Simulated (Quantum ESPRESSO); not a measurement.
# BaMn2P2: which magnetic order is lowest

A self-consistent run ends on one state, which hangs on the start. Several orders of BaMn2P2 are started in Quantum ESPRESSO and their energies compared.

Method: PBE; plane waves with GBRV 1.5 PBE potentials, no spin-orbit coupling, in Quantum ESPRESSO 7.5.

Experimental background.

“Nature of the Magnetic Order in BaMn2As2” (2009, arxiv:0907.4094) quotes from earlier work for BaMn2P2, tetragonal ThCr2Si2-type (quoted from earlier work): moment (ordered moment per Mn) 4.2 ± 0.1 μB [literature value cited for comparison; measurement temperature and sample form not stated …].

### Step 1. Set-up

Symmetry: I4/mmm, No. 139, tetragonal system. Conventional cell: a = 4.037 Å, b = 4.037 Å, c = 13.061 Å, α = 90.00°, β = 90.00°, γ = 90.00°. Nearest to Ba lie 8 P at 3.41 Å. Nearest to Mn lie 4 P at 2.46 Å. Nearest to P lie 4 Mn at 2.46 Å and 4 Ba at 3.41 Å. Farther neighbours are not listed.

The cell comes from the Crystallography Open Database.

### Step 2. Run 1 (ferro ++)

The signs are those of the starting moments on the seeded atoms, the atoms that are given a moment.

pw.in reads:

```
&CONTROL
  calculation = 'scf'
  prefix = 'pwscf'
  outdir = './tmp'
  pseudo_dir = './pseudo'
  disk_io = 'nowf'
  tprnfor = .true.
  tstress = .true.
/
&SYSTEM
  ibrav = 0
  celldm(1) = 8
  nat = 5
  ntyp = 3
  ecutwfc = 40
  ecutrho = 280
  nbnd = 38
  occupations = 'smearing'
  smearing = 'fd'
  degauss = 0.00367493
  nspin = 2
  starting_magnetization(1) = 0
  starting_magnetization(2) = 0.2333
  starting_magnetization(3) = 0
/
&ELECTRONS
  conv_thr = 1d-08
  electron_maxstep = 150
  mixing_beta = 0.3
/
ATOMIC_SPECIES
Ba    137.3270 ba_pbe_v1.uspp.F.UPF
Mn     54.9380 mn_pbe_v1.5.uspp.F.UPF
P      30.9738 p_pbe_v1.5.uspp.F.UPF
CELL_PARAMETERS alat
  -0.4768015228196    0.4768015228196    1.5426070571086
   0.4768015228196   -0.4768015228196    1.5426070571086
   0.4768015228196    0.4768015228196   -1.5426070571086
ATOMIC_POSITIONS crystal
Ba      0.0000000000    0.0000000000    0.0000000000
Mn      0.7500000000    0.2500000000    0.5000000000
Mn      0.2500000000    0.7500000000    0.5000000000
P       0.3570000000    0.3570000000    0.0000000000
P       0.6430000000    0.6430000000    0.0000000000
K_POINTS automatic
16 16 16 0 0 0
```

Launch:

```console
> OMP_NUM_THREADS=1 mpirun -n 8 pw.x -nk 8 -in pw.in > pw.out
```

Output:

```text
Program PWSCF v.7.5 starts

     Message from routine setup:
     using ibrav=0 with symmetry is DISCOURAGED, use correct ibrav instead

     K-points division:     npool     =       8
     Subspace diagonalization in iterative solution of the eigenvalue problem:

     G-vector sticks info
     --------------------
     sticks:   dense  smooth     PW     G-vecs:    dense   smooth      PW
     Sum        2957    1685    601                56809    24581    5149

     Using Slab Decomposition

     bravais-lattice index     =            0
     lattice parameter (alat)  =       8.0000  a.u.
     unit-cell volume          =     718.2250 (a.u.)^3
     number of atoms/cell      =            5
     number of atomic types    =            3
     number of electrons       =        50.00
     number of Kohn-Sham states=           38
     kinetic-energy cutoff     =      40.0000  Ry
     charge density cutoff     =     280.0000  Ry
     scf convergence threshold =      1.0E-08
     mixing beta               =       0.3000
     number of iterations used =            8  plain     mixing
     Exchange-correlation=  SLA  PW   PBX  PBC
                           (   1   4   3   4   0   0   0)

     celldm(1)=   8.000000  celldm(2)=   0.000000  celldm(3)=   0.000000
     celldm(4)=   0.000000  celldm(5)=   0.000000  celldm(6)=   0.000000

     crystal axes: (cart. coord. in units of alat)
               a(1) = (  -0.476802   0.476802   1.542607 )
               a(2) = (   0.476802  -0.476802   1.542607 )
               a(3) = (   0.476802   0.476802  -1.542607 )

     reciprocal axes: (cart. coord. in units 2 pi/alat)
               b(1) = (  0.000000  1.048654  0.324127 )
               b(2) = (  1.048654  0.000000  0.324127 )
               b(3) = (  1.048654  1.048654  0.000000 )

     PseudoPot. # 1 for Ba read from file:
     ba_pbe_v1.uspp.F.UPF
     Pseudo is Ultrasoft + core correction, Zval = 10.0
     Generated by new atomic code, or converted to UPF format
     Using radial grid of  907 points,  7 beta functions with:
                l(1) =   0
                l(2) =   0
                l(3) =   1
                l(4) =   1
                l(5) =   2
                l(6) =   2
                l(7) =   3
     Q(r) pseudized with  6 coefficients,  rinner =    1.700   1.700   1.700
                                                       1.700   1.700   1.700
                                                       1.700

     PseudoPot. # 2 for Mn read from file:
     mn_pbe_v1.5.uspp.F.UPF
     Pseudo is Ultrasoft + core correction, Zval = 15.0
     Generated by new atomic code, or converted to UPF format
     Using radial grid of  859 points,  6 beta functions with:
                l(1) =   0
                l(2) =   0
                l(3) =   1
                l(4) =   1
                l(5) =   2
                l(6) =   2
     Q(r) pseudized with  8 coefficients,  rinner =    0.950   0.950   0.950
                                                       0.950   0.950

     PseudoPot. # 3 for P  read from file:
     p_pbe_v1.5.uspp.F.UPF
     Pseudo is Ultrasoft + core correction, Zval =  5.0
     Generated by new atomic code, or converted to UPF format
     Using radial grid of  903 points,  6 beta functions with:
                l(1) =   0
                l(2) =   0
                l(3) =   1
                l(4) =   1
                l(5) =   2
                l(6) =   2
     Q(r) pseudized with  8 coefficients,  rinner =    1.300   1.300   1.300
                                                       1.300   1.300

     atomic species   valence    mass     pseudopotential
     Ba               10.00   137.32700     Ba( 1.00)
     Mn               15.00    54.93800     Mn( 1.00)
     P                 5.00    30.97380     P ( 1.00)

     Starting magnetic structure
     atomic species   magnetization
     Ba              0.000
     Mn              0.233
     P               0.000

     16 Sym. Ops., with inversion, found

   Cartesian axes

     site n.     atom                  positions (alat units)
         1        Ba     tau(   1) = (   0.0000000   0.0000000   0.0000000  )
         2        Mn     tau(   2) = (   0.0000000   0.4768015   0.7713035  )
         3        Mn     tau(   3) = (   0.4768015   0.0000000   0.7713035  )
         4        P      tau(   4) = (  -0.0000000   0.0000000   1.1014214  )
         5        P      tau(   5) = (  -0.0000000  -0.0000000   1.9837927  )

     number of k points=   349  Fermi-Dirac smearing, width (Ry)=  0.0037

     Number of k-points >= 100: set verbosity='high' to print them.

     Dense  grid:    56809 G-vectors     FFT dimensions: (  72,  72,  72)

     Smooth grid:    24581 G-vectors     FFT dimensions: (  60,  60,  60)

     Check: negative core charge=   -0.000025
     Generating pointlists ...
     new r_m :   0.3324 (alat units)  2.6592 (a.u.) for type    1
     new r_m :   0.2392 (alat units)  1.9138 (a.u.) for type    2
     new r_m :   0.2392 (alat units)  1.9138 (a.u.) for type    3

     Initial potential from superposition of free atoms

     starting charge      48.9845, renormalised to      50.0000

     negative rho (up, down):  4.827E-02 4.829E-02
     Starting wfcs are   47 randomized atomic wfcs

     Self-consistent Calculation

     iteration #  1     ecut=    40.00 Ry     beta= 0.30
     Davidson diagonalization with overlap
     ethr =  1.00E-02,  avg # of iterations =  4.0

     negative rho (up, down):  4.635E-02 4.637E-02

     total energy              =    -523.39513864 Ry
     estimated scf accuracy    <       1.96926456 Ry

     total magnetization       =     5.22 Bohr mag/cell
     absolute magnetization    =     5.59 Bohr mag/cell

     iteration #  2     ecut=    40.00 Ry     beta= 0.30
     Davidson diagonalization with overlap
     ethr =  3.94E-03,  avg # of iterations =  2.4

     negative rho (up, down):  4.599E-02 4.605E-02

     total energy              =    -523.45097578 Ry
     estimated scf accuracy    <       4.54170621 Ry

     total magnetization       =     4.07 Bohr mag/cell
     absolute magnetization    =     4.91 Bohr mag/cell

     iteration #  3     ecut=    40.00 Ry     beta= 0.30
     Davidson diagonalization with overlap
     ethr =  3.94E-03,  avg # of iterations =  1.3

     negative rho (up, down):  4.461E-02 4.475E-02

     total energy              =    -523.94239829 Ry
     estimated scf accuracy    <       0.10659214 Ry

     total magnetization       =     5.76 Bohr mag/cell
     absolute magnetization    =     6.22 Bohr mag/cell

     [... further iterations left out ...]

     iteration # 13     ecut=    40.00 Ry     beta= 0.30
     Davidson diagonalization with overlap
     ethr =  8.04E-11,  avg # of iterations =  1.9

     negative rho (up, down):  4.294E-02 4.335E-02

     total energy              =    -523.96162620 Ry
     estimated scf accuracy    <       0.00000003 Ry

     total magnetization       =     5.69 Bohr mag/cell
     absolute magnetization    =     6.36 Bohr mag/cell

     iteration # 14     ecut=    40.00 Ry     beta= 0.30
     Davidson diagonalization with overlap
     ethr =  6.46E-11,  avg # of iterations =  3.5

     negative rho (up, down):  4.294E-02 4.335E-02

     total energy              =    -523.96162632 Ry
     estimated scf accuracy    <       0.00000005 Ry

     total magnetization       =     5.69 Bohr mag/cell
     absolute magnetization    =     6.36 Bohr mag/cell

     iteration # 15     ecut=    40.00 Ry     beta= 0.30
     Davidson diagonalization with overlap
     ethr =  6.46E-11,  avg # of iterations =  3.0

     negative rho (up, down):  4.294E-02 4.335E-02

     total energy              =    -523.96162641 Ry
     estimated scf accuracy    <       0.00000012 Ry

     total magnetization       =     5.68 Bohr mag/cell
     absolute magnetization    =     6.36 Bohr mag/cell

     iteration # 16     ecut=    40.00 Ry     beta= 0.30
     Davidson diagonalization with overlap
     ethr =  6.46E-11,  avg # of iterations =  3.0

     negative rho (up, down):  4.294E-02 4.335E-02

     Magnetic moment per site  (integrated on atomic sphere of radius R)
     atom   1 (R=0.332)  charge=  7.9011  magn=  0.0114
     atom   2 (R=0.239)  charge= 13.1160  magn=  2.7547
     atom   3 (R=0.239)  charge= 13.1160  magn=  2.7547
     atom   4 (R=0.239)  charge=  3.0551  magn= -0.1033
     atom   5 (R=0.239)  charge=  3.0551  magn= -0.1033

     End of self-consistent calculation

     Number of k-points >= 100: set verbosity='high' to print the bands.

     the Fermi energy is    10.3163 ev

!    total energy              =    -523.96162646 Ry
     estimated scf accuracy    <          6.4E-09 Ry
     smearing contrib. (-TS)   =      -0.00329567 Ry
     internal energy E=F+TS    =    -523.95833080 Ry

     The total energy is F=E-TS. E is the sum of the following terms:
     one-electron contribution =    -369.41196944 Ry
     hartree contribution      =     203.27932981 Ry
     xc contribution           =     -92.73083689 Ry
     ewald contribution        =    -265.09485429 Ry

     total magnetization       =     5.68 Bohr mag/cell
     absolute magnetization    =     6.36 Bohr mag/cell

     convergence has been achieved in  16 iterations

     negative rho (up, down):  4.294E-02 4.335E-02

     Forces acting on atoms (cartesian axes, Ry/au):

     atom    1 type  1   force =     0.00000000    0.00000000    0.00000000
     atom    2 type  2   force =     0.00000000    0.00000000    0.00000000
     atom    3 type  2   force =     0.00000000    0.00000000    0.00000000
     atom    4 type  3   force =     0.00000000    0.00000000   -0.04995769
     atom    5 type  3   force =    -0.00000000   -0.00000000    0.04995769

     Total force =     0.070651     Total SCF correction =     0.000029

     Computing stress (Cartesian axis) and pressure

     negative rho (up, down):  4.294E-02 4.335E-02
          total   stress  (Ry/bohr**3)                   (kbar)     P=      -72.86
  -0.00052917   0.00000000   0.00000000          -77.84        0.00        0.00
   0.00000000  -0.00052917   0.00000000            0.00      -77.84        0.00
   0.00000000   0.00000000  -0.00042752            0.00        0.00      -62.89

=------------------------------------------------------------------------------=
   JOB DONE.
=------------------------------------------------------------------------------=
```

Run time: 26 min. Hardware: 8 MPI ranks of Arm Neoverse N1, shared host; peak memory 2.6 GiB.

Spin moment in the atom's sphere by atom:

```csv
atom,spin moment in the atom's sphere (μB)
Ba1,0.01
Mn2,2.75
Mn3,2.75
P4,-0.10
P5,-0.10
```

Read from the output:

- smearing term TS: 0.04484 eV
- pressure: -7.286 GPa
- magnetization: 5.683 μB
- absolute magnetization: 6.357 μB
- final state: ferromagnetic

(Part 1 of 2 ends here.)

[Logs and program files are shortened in this print: banners, set-up blocks, solver, clock and traceback lines can be left out without a mark of their own.]

[Logs are printed without paths, hosts, clocks, repeated set-up lines and the standing remarks that a program may print on its own settings, such as how far it seeks lower states.]

[Hosts, paths, dates, database ids (printed as entryN), source tags and the programs' standing remarks are cut or masked in the printed files.]

[Where a cell is said to come from a database of computed structures, the database is the Materials Project.]
